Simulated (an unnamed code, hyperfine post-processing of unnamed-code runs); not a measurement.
# 17O NMR of paramagnetic Gd2O3

Aim: the shifts that the unpaired electrons of Gd give to the NMR lines of 17O in Gd2O3 at 340 K.

Calculated with the unnamed code; DFT, PBEsol+U, plane-wave PAW, default files (PAW set soft_2), collinear spin, scalar-relativistic.

### Step 1. Set-up

It takes space group P-3m1 (No. 164, trigonal). Conventional cell: a = 3.729 Å, b = 3.729 Å, c = 5.894 Å, α = 90.00°, β = 90.00°, γ = 120.00°. Nearest to Gd lie 7 O at 2.24 to 2.60 Å. Nearest to O lie 4 Gd at 2.24 to 2.34 Å. Nearest to O lie 6 Gd at 2.60 Å. Farther neighbours and most contacts between anions are not listed.

The cell is a computed entry of the Materials Project; it need not be the form that is stable at ambient conditions. The atoms were relaxed beforehand at this level of theory at fixed cell, with all moments parallel.

### Step 2. All moments parallel

With all Gd moments parallel, the spin density at each nucleus is that of the fully magnetised paramagnet. A Hubbard U holds the open shell closer to the ion than the plain functional does, which changes how much spin reaches the ligands.

File input.yaml:

```yaml
crystal:
  lattice:
    - [3.7285259174, 0.0, 0.0]
    - [-1.8642629587, 3.2289981632, 0.0]
    - [0.0, 0.0, 5.89412876]
  atoms:
    - { symbol: Gd, position: [0.3333333333, 0.6666666667, 0.2488205581], spin: 7.0 }
    - { symbol: Gd, position: [0.6666666667, 0.3333333333, 0.7511794419], spin: 7.0 }
    - { symbol: O, position: [0.3333333333, 0.6666666667, 0.6455687201] }
    - { symbol: O, position: [0.6666666667, 0.3333333333, 0.3544312799] }
    - { symbol: O, position: [0.0, 0.0, 0.0] }
magnetization:
  spin_polarized: true
kpoints:
  mp_grid: { grid: [7, 7, 4] }
scf:
  lower_state_search: "off"
  occupations: { method: fermi_dirac, width: 0.02 }
hamiltonian:
  xc: pbesol
  hubbard: [{ species: Gd, l: f, u_eff: 6 }]
output:
  efg:
    contact_densities: true
    quadrupole_moments_barn: { Gd: 1.27, O: -0.02558 }
  forces: false
  write_density: true
  write_potential: true
  elf: true
  volumetric_format: npy
```

The run is started by

```
> dft run input.yaml --threads 4 --pin off --max-ram 8192MiB --backend cpu --events-out ev --progress --plain --runs-dir out
```

Numbers of over 12 decimals in the logs are rounded to 6 here.

Log:

```text
[a pick of lines, long numbers rounded; other set-up, energy and force rows are left out]
Functional definition: PBEsol
Crystal: 5 atoms, lattice volume = 70.962 Å³
Basis set: ecut = 420 eV, 1387 PW (Γ)
Symmetry: 12 space group operations
Magnetic group: BNS 164.85 (UNI 1315), of the structure as read, at distance tolerance 4.1e-5 Å
k-points: 28 of 196
Functional: x = pbesol(κ = 0.804, μ = 0.123457), c = pbesol(β = 0.046)
SCF iter   1: F=—  HF=-20141.293171 eV  |F-HF|=—  |Δ(HF+E_count)|=         —  Δρ=2.68e-1 (↑2.52e-1 ↓2.68e-1)  dr2=2.79e0  dr2_m=4.31e1  M=14.000 μB ∫|m|=14.648 μB  β_m=1.00  ethr=3.10e-3  ⟨swp⟩=5.8  Hψ=7838  notcnv=0
preconditioner: auto → Resta (q_TF=auto, 2.607 Å⁻¹)  ε∞=6.2  [insulator: Δε(μ)=2.859 eV  Ē_g=13.718 eV  σ=0.020 eV  W_gap=1.00  n_scr=22 (ndim 8)  ℏωp=31.2 eV  f_vac=0.000  D(μ)=0.00/eV (n_scr^D=0)  ε∞_Penn≈6.2]
SCF iter   2: F=—  HF=-20133.601171 eV  |F-HF|=—  |Δ(HF+E_count)|=    7.69e0  Δρ=3.34e-2 (↑2.59e-2 ↓3.34e-2)  dr2=7.73e-1  dr2_m=2.72e-1  M=14.000 μB ∫|m|=14.330 μB  β_m=1.00  ethr=3.10e-3  ⟨swp⟩=2.6  Hψ=5198  notcnv=0  defer=202
SCF iter   3: F=—  HF=-20140.766280 eV  |F-HF|=—  |Δ(HF+E_count)|=    7.17e0  Δρ=1.38e-2 (↑1.38e-2 ↓9.69e-3)  dr2=3.27e-1  dr2_m=7.84e-3  M=14.000 μB ∫|m|=14.230 μB  β_m=1.00  ethr=1.43e-3  ⟨swp⟩=2.5  Hψ=4000  notcnv=0  defer=202
SCF iter   4: F=—  HF=-20144.557561 eV  |F-HF|=—  |Δ(HF+E_count)|=    3.79e0  Δρ=4.29e-3 (↑4.29e-3 ↓3.03e-3)  dr2=4.35e-2  dr2_m=2.08e-3  M=14.000 μB ∫|m|=14.216 μB  β_m=0.30  ethr=6.05e-4  ⟨swp⟩=3.1  Hψ=5083  notcnv=0  defer=202
SCF iter   5: F=—  HF=-20146.263488 eV  |F-HF|=—  |Δ(HF+E_count)|=    1.71e0  Δρ=3.73e-3 (↑3.73e-3 ↓2.67e-3)  dr2=1.13e-2  dr2_m=2.92e-3  M=14.000 μB ∫|m|=14.212 μB  β_m=0.30  ethr=8.06e-5  ⟨swp⟩=3.1  Hψ=5024  notcnv=0  defer=155
SCF iter   6: F=—  HF=-20147.065950 eV  |F-HF|=—  |Δ(HF+E_count)|=   8.02e-1  Δρ=2.61e-3 (↑2.61e-3 ↓2.48e-3)  dr2=2.89e-3  dr2_m=3.00e-3  M=14.000 μB ∫|m|=14.209 μB  β_m=0.30  ethr=2.10e-5  ⟨swp⟩=2.6  Hψ=4870  notcnv=0  defer=142
SCF iter   7: F=—  HF=-20147.461363 eV  |F-HF|=—  |Δ(HF+E_count)|=   3.95e-1  Δρ=2.18e-3 (↑1.82e-3 ↓2.18e-3)  dr2=4.01e-4  dr2_m=2.54e-3  M=14.000 μB ∫|m|=14.207 μB  β_m=0.30  ethr=5.35e-6  ⟨swp⟩=2.5  Hψ=4803  notcnv=0  defer=142
SCF iter   8: F=—  HF=-20147.656097 eV  |F-HF|=—  |Δ(HF+E_count)|=   1.95e-1  Δρ=1.98e-3 (↑1.52e-3 ↓1.98e-3)  dr2=2.49e-4  dr2_m=1.96e-3  M=14.000 μB ∫|m|=14.205 μB  β_m=0.30  ethr=7.42e-7  ⟨swp⟩=2.5  Hψ=4523  notcnv=0  defer=142
SCF iter   9: F=—  HF=-20147.753584 eV  |F-HF|=—  |Δ(HF+E_count)|=   9.75e-2  Δρ=1.60e-3 (↑1.60e-3 ↓1.50e-3)  dr2=2.56e-5  dr2_m=1.55e-3  M=14.000 μB ∫|m|=14.205 μB  β_m=0.30  ethr=4.62e-7  ⟨swp⟩=2.5  Hψ=4635  notcnv=0  defer=142
SCF iter  10: F=—  HF=-20147.802198 eV  |F-HF|=—  |Δ(HF+E_count)|=   4.86e-2  Δρ=1.27e-3 (↑1.26e-3 ↓1.27e-3)  dr2=6.75e-6  dr2_m=1.04e-3  M=14.000 μB ∫|m|=14.204 μB  β_m=0.30  ethr=4.74e-8  ⟨swp⟩=3.6  Hψ=5540  notcnv=0  defer=142
SCF iter  11: F=—  HF=-20147.826626 eV  |F-HF|=—  |Δ(HF+E_count)|=   2.44e-2  Δρ=1.13e-3 (↑1.13e-3 ↓9.87e-4)  dr2=1.72e-5  dr2_m=7.29e-4  M=14.000 μB ∫|m|=14.204 μB  β_m=0.30  ethr=1.25e-8  ⟨swp⟩=3.4  Hψ=5786  notcnv=0  defer=140
SCF iter  12: F=—  HF=-20147.838841 eV  |F-HF|=—  |Δ(HF+E_count)|=   1.22e-2  Δρ=8.59e-4 (↑8.59e-4 ↓8.05e-4)  dr2=2.65e-6  dr2_m=4.50e-4  M=14.000 μB ∫|m|=14.204 μB  β_m=0.30  ethr=1.25e-8  ⟨swp⟩=3.6  Hψ=5525  notcnv=0  defer=140
SCF iter  13: F=—  HF=-20147.845014 eV  |F-HF|=—  |Δ(HF+E_count)|=   6.17e-3  Δρ=7.17e-4 (↑7.17e-4 ↓6.21e-4)  dr2=7.06e-6  dr2_m=2.91e-4  M=14.000 μB ∫|m|=14.204 μB  β_m=0.30  ethr=4.91e-9  ⟨swp⟩=3.3  Hψ=4858  notcnv=0  defer=140
SCF iter  14: F=—  HF=-20147.848101 eV  |F-HF|=—  |Δ(HF+E_count)|=   3.09e-3  Δρ=5.34e-4 (↑5.34e-4 ↓5.01e-4)  dr2=9.87e-7  dr2_m=1.74e-4  M=14.000 μB ∫|m|=14.205 μB  β_m=0.30  ethr=4.91e-9  ⟨swp⟩=2.6  Hψ=4520  notcnv=0  defer=140
SCF iter  15: F=—  HF=-20147.849648 eV  |F-HF|=—  |Δ(HF+E_count)|=   1.55e-3  Δρ=4.00e-4 (↑3.93e-4 ↓4.00e-4)  dr2=4.63e-8  dr2_m=1.02e-4  M=14.000 μB ∫|m|=14.205 μB  β_m=0.30  ethr=1.85e-10  ⟨swp⟩=8.7  Hψ=11893  notcnv=0
SCF iter  16: F=—  HF=-20147.850427 eV  |F-HF|=—  |Δ(HF+E_count)|=   7.79e-4  Δρ=3.14e-4 (↑2.95e-4 ↓3.14e-4)  dr2=2.05e-7  dr2_m=6.04e-5  M=14.000 μB ∫|m|=14.205 μB  β_m=0.65  ethr=8.58e-11  ⟨swp⟩=5.8  Hψ=9627  notcnv=0
SCF iter  17: F=—  HF=-20147.851223 eV  |F-HF|=—  |Δ(HF+E_count)|=   7.95e-4  Δρ=7.13e-5 (↑7.13e-5 ↓3.01e-5)  dr2=1.25e-6  dr2_m=1.59e-6  M=14.000 μB ∫|m|=14.205 μB  β_m=0.65  ethr=8.58e-11  ⟨swp⟩=4.6  Hψ=6968  notcnv=0
SCF iter  18: F=—  HF=-20147.851222 eV  |F-HF|=—  |Δ(HF+E_count)|=   5.56e-7  Δρ=2.23e-5 (↑1.93e-5 ↓2.23e-5)  dr2=1.15e-7  dr2_m=2.47e-7  M=14.000 μB ∫|m|=14.205 μB  β_m=0.69  ethr=8.58e-11  ⟨swp⟩=3.6  Hψ=5199  notcnv=0
SCF iter  19: F=-20147.851222 eV  HF=-20147.851222 eV  |F-HF|=4.03e-8  |Δ(HF+E_count)|=   1.13e-7  Δρ=9.95e-6 (↑9.95e-6 ↓8.14e-6)  dr2=6.66e-8  dr2_m=3.60e-8  M=14.000 μB ∫|m|=14.205 μB  ethr=8.58e-11  ⟨swp⟩=6.0  Hψ=8142  notcnv=0
SCF 1 converged in 19 iterations: F = -20147.851222 eV  dr2 = 6.66e-8
SCF converged after 19 iterations
Magnetization: 14.0000 μB (34.0000 up, 20.0000 down)
Absolute magnetization: 14.2052 μB (∫|ρ↑−ρ↓|, with the PAW one-centre terms)
Per-site moments (μB) at R_I (Å): [(6.828929, 0.924355), (6.828929, 0.924355), (-0.030651, 0.924355), (-0.030651, 0.924355), (-0.029977, 1.074468)]
Free energy (F): -20147.851222 eV
Fermi energy:    13.709725 eV
--- PAW observables at the nuclei: V_zz in 10²¹ V/m², potentials from the cell's mean, atoms counted from 1 ---
  atom   1  Gd V_zz =   +14.021826   η = 0.0000   by run symmetry: allowed   C_q = +430.5887 MHz
            electrostatic potential = -11778.554498 V   contact ρ = 3977469.048573 e/Å³   contact ρ_s (e/Å³): all electrons +5.745328, valence +77.222339
  atom   2  Gd V_zz =   +14.021826   η = 0.0000   by run symmetry: allowed   C_q = +430.5887 MHz
            electrostatic potential = -11778.554498 V   contact ρ = 3977469.048573 e/Å³   contact ρ_s (e/Å³): all electrons +5.745328, valence +77.222339
  atom   3  O  V_zz =    +0.489496   η = 0.0000   by run symmetry: allowed   C_q = -0.3028 MHz
            electrostatic potential = -629.318450 V   contact ρ = 2143.390678 e/Å³   contact ρ_s (e/Å³): all electrons -0.246468, valence -0.301916
  atom   4  O  V_zz =    +0.489496   η = 0.0000   by run symmetry: allowed   C_q = -0.3028 MHz
            electrostatic potential = -629.318450 V   contact ρ = 2143.390678 e/Å³   contact ρ_s (e/Å³): all electrons -0.246468, valence -0.301916
  atom   5  O  V_zz =    -1.638837   η = 0.0000   by run symmetry: allowed   C_q = +1.0137 MHz
            electrostatic potential = -629.228624 V   contact ρ = 2143.904387 e/Å³   contact ρ_s (e/Å³): all electrons -0.087071, valence -0.145239
--- Band table (eV; the first three rows and the last of 56) ---
  k-point 0 ↑: bands = ["-30.8315", "-30.7639", "-9.2078", "-8.1174", "-8.1174", "-8.0028", "-8.0028", "-7.9952", "-4.5560", "-4.2695", "-2.9025", "6.4232", "6.4911", "6.4911", "6.5227", "6.5227", "6.6062", "6.6062", "6.6130", "6.6148", "6.6148", "6.6360", "6.6490", "6.7086", "6.7137", "8.9874", "8.9874", "9.0064", "9.0361", "9.0361", "9.7208", "11.4215", "11.4215", "11.8229", "15.7916", "16.3508", "16.3508", "16.8028", "18.6056", "18.8209", "18.8209"]
  k-point 1 ↑: bands = ["-30.8218", "-30.7737", "-9.0917", "-8.1986", "-8.1023", "-8.1023", "-8.0181", "-8.0181", "-4.4039", "-4.1729", "-3.0482", "6.4569", "6.4789", "6.4789", "6.4975", "6.4975", "6.5718", "6.5952", "6.6299", "6.6299", "6.6472", "6.6472", "6.7094", "6.7129", "6.7454", "8.5837", "8.6062", "8.6062", "9.4105", "9.4105", "10.1350", "11.3801", "11.4252", "11.4252", "16.4569", "16.6187", "16.6187", "16.9974", "18.4717", "18.4717", "18.8026"]
  k-point 2 ↑: bands = ["-30.8015", "-30.7941", "-8.8955", "-8.4746", "-8.0767", "-8.0767", "-8.0440", "-8.0440", "-4.3402", "-3.9136", "-3.2758", "6.4738", "6.4738", "6.4757", "6.4757", "6.5132", "6.5438", "6.5561", "6.6538", "6.6538", "6.6697", "6.6697", "6.7110", "6.7113", "6.8142", "8.3006", "8.4388", "8.4388", "9.5636", "9.5636", "10.5116", "10.8849", "11.4392", "11.4392", "16.9565", "16.9835", "16.9835", "17.6574", "18.0505", "18.0505", "18.5326"]
  k-point 27 ↓: bands = ["-27.7071", "-27.7047", "-7.8036", "-7.7131", "-6.5433", "-6.2898", "-5.9716", "-5.9580", "-3.2087", "-2.4646", "-2.4374", "8.4272", "8.7407", "9.3790", "9.8195", "10.1588", "10.5923", "10.9075", "10.9876", "11.2424", "16.5525", "17.1717", "17.4252", "17.6281", "17.7214", "17.8097", "17.8246", "17.8356", "17.8509", "17.8647", "17.9260", "17.9485", "18.0401", "18.0627", "18.1913", "18.2706", "18.9632", "19.1554", "19.1627", "21.1465", "21.2022"]
Occupation matrices written to <dir>
```

The job ended after 12 s (4 threads of Arm Neoverse N1, shared host; peak memory 0.56 GiB).

The cell holds 14.00 μB on 2 Gd, so S = 3.50. The contact field is B = (2μ₀/3) μB ρ_s, 7.769 T for 1 e/Å³, and A_iso = γB/(2πS) sums over all ions. The valence part leaves out the polarisation of the shells that the files keep in the core (H has none; for Li and Na most or all inner electrons count as valence):

```
site  atom  atoms in cell                       links to Gd  field (T)  valence part (T)  A_iso (MHz)
O(1)     3              2  bonded to 4 Gd at 2.24 to 2.34 Å      -1.91             -2.35         3.16
O(2)     5              1          bonded to 6 Gd at 2.60 Å     -0.676             -1.13         1.12
```

Spin density in the ac plane at fractional y = 0.333, with atoms of Gd and O within 0.2 Å of it.

Ten even steps from '_' (0 e/Å³) to '@' (13 e/Å³), each cell a mean:
```
____________________________
____________________________
____________________________
________________::==--..____
______________..++@@##::____
______________..**@@%%--____
________________--++==..____
__________________....______
____________________________
____________________________
____________________________
____________________________
____________________________
____________________________
____________________________
____________________________
____________________________
____________________________
____________________________
____________________________
____________________________
____________________________
```
Columns run along a (3.7 Å), rows up along c (5.9 Å). Atoms in or near the plane, at fractional coordinates: Gd at (0.67, 0.75), O at (0.67, 0.35).

### Step 3. Spin flips

Above the ordering point the moments are not free: their couplings set the Weiss constant, which scales every shift. Reversing one ion measures these couplings, and shows at once how much of each shift that ion sends.

input.yaml, the sections that differ from step 2:

```yaml
crystal:
  lattice:
    - [3.7285259174, 0.0, 0.0]
    - [-1.8642629587, 3.2289981632, 0.0]
    - [0.0, 0.0, 5.89412876]
  atoms:
    - { symbol: Gd, position: [0.3333333333, 0.6666666667, 0.2488205581], spin: -6.8 }
    - { symbol: Gd, position: [0.6666666667, 0.3333333333, 0.7511794419], spin: 6.8 }
    - { symbol: O, position: [0.3333333333, 0.6666666667, 0.6455687201] }
    - { symbol: O, position: [0.6666666667, 0.3333333333, 0.3544312799] }
    - { symbol: O, position: [0.0, 0.0, 0.0] }
output:
  efg:
    contact_densities: true
    quadrupole_moments_barn: { Gd: 1.27, O: -0.02558 }
  forces: false
# magnetization, kpoints, scf, hamiltonian: as in step 2
```

Log:

```text
[a pick of lines, long numbers rounded; other set-up, energy and force rows are left out]
[...]
atom   1  Gd V_zz =   +14.011113   η = 0.0000   by run symmetry: allowed   C_q = +430.2598 MHz
[...]
atom   2  Gd V_zz =   +14.011113   η = 0.0000   by run symmetry: allowed   C_q = +430.2598 MHz
[...]
atom   3  O  V_zz =    +0.496121   η = 0.0000   by run symmetry: allowed   C_q = -0.3069 MHz
[...]
atom   4  O  V_zz =    +0.496121   η = 0.0000   by run symmetry: allowed   C_q = -0.3069 MHz
[...]
atom   5  O  V_zz =    -1.624809   η = 0.0000   by run symmetry: allowed   C_q = +1.0050 MHz
[...]
Occupation matrices written to <dir>
```

The job ended after 20 s (4 threads; peak memory 0.48 GiB; 72 s of CPU time).

The parallel state has -20147.8512 eV at zero smearing. Each flip reverses one ion with all its periodic images. It gives an energy and, by half the change of the contact field, the share of that set of ions in each shift at 340 K (ppm; atoms of one site can get unlike shares):

```
atom reversed  energy (eV)  change (meV)           O(1)   O(2)
          Gd1  -20147.8550          -3.8  -9690 / -1660  -2000
```

In mean-field theory Θ = ΔE (S + 1) / (6 S k_B): Θ = -9 K. Couplings between an ion and its own images are missing, and in this cell images lie no farther than 1.2 times the shortest distance between magnetic ions, so couplings that may matter are lost and this Θ is not relied on. Θ = 0 is used for the shifts.

### Step 4. Other levels of theory

Spin transfer to the ligands hangs on how far the functional delocalises the open shell, so other levels show how much the fields depend on it.

Contact fields (T) with all moments parallel; times on 4 threads of Arm Neoverse N1, shared host.

```
            level  moment (μB)   time   O(1)     O(2)
PBEsol +U Gd 6 eV        14.00   12 s  -1.91   -0.676
   LDA +U Gd 6 eV        14.00  9.7 s  -2.04   -0.777
           PBEsol        14.00  9.2 s  -1.26  -5.6e-5
```

### Step 5. Scaling to the paramagnet

The shift is δ = B · g μB (S + 1) / (3 k_B (T − Θ)) with g = 2; at 340 K and Θ = 0 K one tesla gives 5927 ppm. The anisotropy is a sum over point dipoles on the Gd ions, scaled alike; on atoms bound to Gd, spin in their own p shell adds an anisotropy that this leaves out.

```
site  nucleus  δ_iso (ppm)  reduced anisotropy (ppm)  asymmetry
O(1)      17O       -11300                     -1260       0.00
O(2)      17O        -4010                      -599       0.00
```

The reduced anisotropy is δ_zz − δ_iso, with zz the principal value farthest from δ_iso. The flips give a small Θ, as is common among 4f⁷ ions.

### Step 6. Summary of results

```json
{
 "spin of Gd": "3.50",
 "Weiss constant, mean field (rough, not used)": "-9 K",
 "17O contact shift at 340 K, Θ = 0 K": "-11300, -4010 ppm"
}
```

What this shows: At 340 K the Gd moments shift 17O on O(1) by -11300 ppm and 17O on O(2) by -4010 ppm, scaled with a pure Curie law. No measured Weiss constant is at hand, and the one from single flips is too rough to scale with, so the shifts are given for a pure Curie law; each 30 K of Θ would move them by about 9 %. The flip reverses only 6 of the 12 nearest couplings; if all are alike and farther ones are small, Θ would be near -19 K, and at 340 K every shift would be 0.95 times the value at Θ = 0. The calculated Θ of -9 K would multiply them by 0.97. Over the levels shown that keep the moment, the field at O(1) runs from -2.04 T (LDA +U Gd 6 eV) to -1.26 T (PBEsol). 2 further runs of this session (trial settings, or flips that did not finish) are not shown. All this holds only well above the ordering temperature and the strongest exchange, neither of which is computed. The orbital (chemical) shift and the pseudocontact shift from g anisotropy are not included. The contact density that the log prints at Gd itself is not to be used: it has the opposite sign to measured fields of 4f⁷ ions. Fields at its neighbours can be tens of per cent off. For anions bound to the magnetic ion the point-dipole anisotropy lacks the spin in their own p orbitals, and their lines are broad and relax fast. On O(2) total and valence fields differ by over a quarter of the total (by up to 0.67 times the total); that core part hangs on the functional and on the program's treatment of the cores, and where it exceeds the total neither size nor sign of the shift is settled. The dipole sum is for a spherical crystallite; bulk susceptibility, which broadens real lines, and quadrupolar couplings are left out.

[Logs are printed without paths, hosts, clocks, repeated set-up lines and the standing remarks that a program may print on its own settings, such as how far it seeks lower states.]

[Hosts, paths, dates, database ids (printed as entryN), source tags and the programs' standing remarks are cut or masked in the printed files.]
